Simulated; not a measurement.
# Magnetic state of CrWN2 from several starts, part 2 of 2

Does CrWN2 prefer parallel or opposed moments?

Plane-wave spin-polarised DFT; first run at PBEsol with U = 3.5 eV on Cr d; each input names its own settings.

So far, largest site moment (μB): step 2 (run 1 (ferro +)) 2.92; step 3 (run 2 (antiferro q=(0,1/2,1/2) +−)) 2.85; step 4 (order 3, typed as antiferro q=(1/2,1/2,1/2) +−) 2.96.

### Step 5. Run 4 (antiferro q=(0,0,1/2) +−)

Level of this step: PBEsol with U = 3.5 eV on Cr d; plane-wave spin-polarised DFT, collinear, PAW, self-consistent single point; PAW set soft_1.

The shells start from the occupation matrices of the lowest run so far, in the hope that the orders share one orbital state.

This order needs a doubled cell of 8 atoms.

This run holds the same structure in another cell (a 11.158 → 5.579 Å, b 10.786 → 5.579 Å, c 10.786 → 11.158 Å, α 15.2 → 29.7°, β 14.8 → 29.7°, γ 14.8 → 29.7°).

input.yaml

```yaml
crystal:
  lattice:
    - [1.4284568561, 0.8247199504, 5.3295469576]
    - [-1.4284568561, 0.8247199504, 5.3295469576]
    - [0.0, -3.2988798016, 10.6590939152]
  atoms:
    - { symbol: Cr, position: [0.832094, 0.832094, 0.416047], spin: 3.0 }
    - { symbol: Cr, position: [0.832094, 0.832094, 0.916047], spin: -3.0 }
    - { symbol: W, position: [0.998388, 0.998388, 0.499194] }
    - { symbol: W, position: [0.998388, 0.998388, 0.999194] }
    - { symbol: "N", position: [0.416951, 0.416951, 0.2084755] }
    - { symbol: "N", position: [0.416951, 0.416951, 0.7084755] }
    - { symbol: "N", position: [0.247368, 0.247368, 0.123684] }
    - { symbol: "N", position: [0.247368, 0.247368, 0.623684] }
magnetization:
  spin_polarized: true
kpoints:
  mp_grid: { grid: [12, 12, 6] }
hamiltonian:
  xc: pbesol
  hubbard:
    occupation_matrices:
      a0_more:
        matrix:
          - [0.9539, -0.0014, -0.0008, 0.0043, 0.0075]
          - [-0.0014, 0.7469, 0.0509, 0.0371, -0.153]
          - [-0.0008, 0.0509, 0.6881, -0.1958, 0.0371]
          - [0.0043, 0.0371, -0.1958, 0.8349, 0.0336]
          - [0.0075, -0.153, 0.0371, 0.0336, 0.8737]
      a0_less:
        matrix:
          - [0.1269, 0.0034, 0.002, 0.0026, 0.0045]
          - [0.0034, 0.1691, -0.0041, 0.0028, 0.0619]
          - [0.002, -0.0041, 0.1739, 0.0587, 0.0028]
          - [0.0026, 0.0028, 0.0587, 0.1215, 0.0005]
          - [0.0045, 0.0619, 0.0028, 0.0005, 0.1221]
    sites:
      - { site: 0, l: d, u_eff: 3.5, starting_ns: [{ spin: up, occupation_matrix: a0_more }, { spin: down, occupation_matrix: a0_less }] }
      - { site: 1, l: d, u_eff: 3.5, starting_ns: [{ spin: up, occupation_matrix: a0_less }, { spin: down, occupation_matrix: a0_more }] }
    projectors: ortho-atomic
  pseudopotentials: { kind: paw, paw: { folder: soft_1 }, xc_functional: pbe }
scf:
  occupations: { method: fermi_dirac, width: 0.05 }
  lower_state_search: "off"
checkpoint:
  write: ground.run
  compress: false
  write_wavefunctions: false
  write_every: 100000
```

Started as:

```
dft run input.yaml --threads 4 --pin off --max-ram 8192MiB --backend cpu --events-out ev --progress --plain --runs-dir out
```

Numbers of over 12 decimals in the logs are rounded to 6 here.

The program printed:

```text
[...]
Crystal: 8 atoms, lattice volume = 75.343 Å³
Basis set: ecut = 420 eV, 1487 PW (Γ), FFT grids on a1−a2, a2, −a1−a2+a3
Bands: 50, of which v1, the nominal top of the filled ones, is band 38 counted from 1 (37 counted from 0)
Symmetry: 1 space group operations
k-points: 436 of 864 (time reversal used)
[...]
Free energy (F): -28726.549273 eV
[...]
Internal energy: -28726.524592 eV  (E = F + TS)
E sigma→0 (E₀):  -28726.536932 eV
Entropy (-TS):   -0.024682 eV (-3.085 meV/atom)
Fermi energy:    20.539414 eV
[...]
--- Specified on-site occupations, and those of the state reported ---
  electrons in the specified blocks: 9.6220 specified, 9.6181 found
[...]
Occupation matrices written to <dir>
[key lines of the parts left out:]
SCF converged after 21 iterations
Magnetization: 0.0000 μB (38.0000 up, 38.0000 down)
```

The job ended after 73 s (4 threads of Arm Neoverse V2, shared host; peak memory 2.3 GiB; 4.8 min of CPU time).

The run ends antiferromagnetic, with moments up to 2.85 μB, 37.4 meV an atom below the first run in free energy.

### Step 6. Order 5, typed as ferro +

An open shell under U can end in several orbital states, so this order is run again from the occupation matrices of the lowest run so far.

input.yaml

```yaml
crystal:
  lattice:
    - [1.4284568561, 0.8247199504, 5.3295469576]
    - [-1.4284568561, 0.8247199504, 5.3295469576]
    - [0.0, -1.6494399008, 5.3295469576]
  atoms:
    - { symbol: Cr, position: [0.832094, 0.832094, 0.832094], spin: 3.0 }
    - { symbol: W, position: [0.998388, 0.998388, 0.998388] }
    - { symbol: "N", position: [0.416951, 0.416951, 0.416951] }
    - { symbol: "N", position: [0.247368, 0.247368, 0.247368] }
magnetization:
  spin_polarized: true
kpoints:
  mp_grid: { grid: [12, 12, 12] }
hamiltonian:
  xc: pbesol
  hubbard:
    occupation_matrices:
      a0_more:
        matrix:
          - [0.9539, -0.0014, -0.0008, 0.0043, 0.0075]
          - [-0.0014, 0.7469, 0.0509, 0.0371, -0.153]
          - [-0.0008, 0.0509, 0.6881, -0.1958, 0.0371]
          - [0.0043, 0.0371, -0.1958, 0.8349, 0.0336]
          - [0.0075, -0.153, 0.0371, 0.0336, 0.8737]
      a0_less:
        matrix:
          - [0.1269, 0.0034, 0.002, 0.0026, 0.0045]
          - [0.0034, 0.1691, -0.0041, 0.0028, 0.0619]
          - [0.002, -0.0041, 0.1739, 0.0587, 0.0028]
          - [0.0026, 0.0028, 0.0587, 0.1215, 0.0005]
          - [0.0045, 0.0619, 0.0028, 0.0005, 0.1221]
    sites:
      - { site: 0, l: d, u_eff: 3.5, starting_ns: [{ spin: up, occupation_matrix: a0_more }, { spin: down, occupation_matrix: a0_less }] }
    projectors: ortho-atomic
  pseudopotentials: { kind: paw, paw: { folder: soft_1 }, xc_functional: pbe }
scf:
  occupations: { method: fermi_dirac, width: 0.05 }
  lower_state_search: "off"
checkpoint:
  write: ground.run
  compress: false
  write_wavefunctions: false
  write_every: 100000
```

The program printed:

```text
[...]
Crystal: 4 atoms, lattice volume = 37.672 Å³
Basis set: ecut = 420 eV, 749 PW (Γ), FFT grids on a1−a3, a2−a3, a3
Bands: 25, of which v1, the nominal top of the filled ones, is band 19 counted from 1 (18 counted from 0)
Symmetry: 1 space group operations
k-points: 868 of 1728 (time reversal used)
[...]
Free energy (F): -14363.125058 eV
[...]
Internal energy: -14363.113436 eV  (E = F + TS)
E sigma→0 (E₀):  -14363.119247 eV
Entropy (-TS):   -0.011622 eV (-2.905 meV/atom)
Fermi energy:    20.720037 eV
[...]
--- Specified on-site occupations, and those of the state reported ---
  electrons in the specified blocks: 4.8110 specified, 4.8040 found
[...]
Occupation matrices written to <dir>
[key lines of the parts left out:]
SCF converged after 19 iterations
Magnetization: 3.7003 μB (20.8501 up, 17.1499 down)
```

Wall time 67 s (4 threads); peak memory 1.8 GiB; 4.3 min of CPU time.

The run ends ferromagnetic, with moments up to 2.92 μB.

It ends on the same state as the earlier run of this order.

### Step 7. Energies of the orders

Lowest of the starts tried; no proof of the ground state. Ranking, by row:

```
                 typed order        final state  order kept  energy over the lowest (meV an atom)  energy (meV a magnetic atom)  largest moment (μB)  net moment (μB a cell)  atoms
  antiferro q=(0,1/2,1/2) +-  antiferromagnetic         yes                                     0                             0                2.845                       0      8
    antiferro q=(0,0,1/2) +-  antiferromagnetic         yes                                 5.628                         22.51                2.852                       0      8
                     ferro +      ferromagnetic         yes                                 43.02                         172.1                2.921                     3.7      4
antiferro q=(1/2,1/2,1/2) +-  antiferromagnetic         yes                                 43.13                         172.5                2.961                       0      8
```

### Step 8. Summary of results

| Item | Value |
| --- | --- |
| lowest state found | antiferromagnetic (typed antiferro q=(0,1/2,1/2) +−) |
| largest site moment in that state | 2.85 μB |
| net moment a cell in that state | 0 μB |
| next state | antiferromagnetic, 22.5 meV a magnetic atom higher |

What this shows: Of the runs that finished, the antiferromagnetic state from the start «antiferro q=(0,1/2,1/2) +−» lies lowest, with moments up to 2.85 μB, 23 meV a magnetic atom below the next, another antiferromagnetic state. The moments on Cr change by no more than 4 % between the orders, so they keep their size.

To bear in mind: Only free energies at a smearing of 0.05 eV are compared; with states at the Fermi level the differences shift at zero width. Only 4 distinct end states were reached, which is no proof of the ground state: further patterns and wavevectors are not in the ranking. The cell is a computed entry of a database, at its computed volume; whether it is the phase that this substance takes at low temperature was not checked, so the results belong to this structure alone. The program's own search for lower states was off in the run that this rests on.

[Logs and program files are shortened in this print: banners, set-up blocks, solver, clock and traceback lines can be left out without a mark of their own.]

[Logs are printed without paths, hosts, clocks, repeated set-up lines and the standing remarks that a program may print on its own settings, such as how far it seeks lower states.]

[Hosts, paths, dates, database ids (printed as entryN), source tags and the programs' standing remarks are cut or masked in the printed files.]

[Where a cell is said to come from a database of computed structures, the database is the Materials Project.]
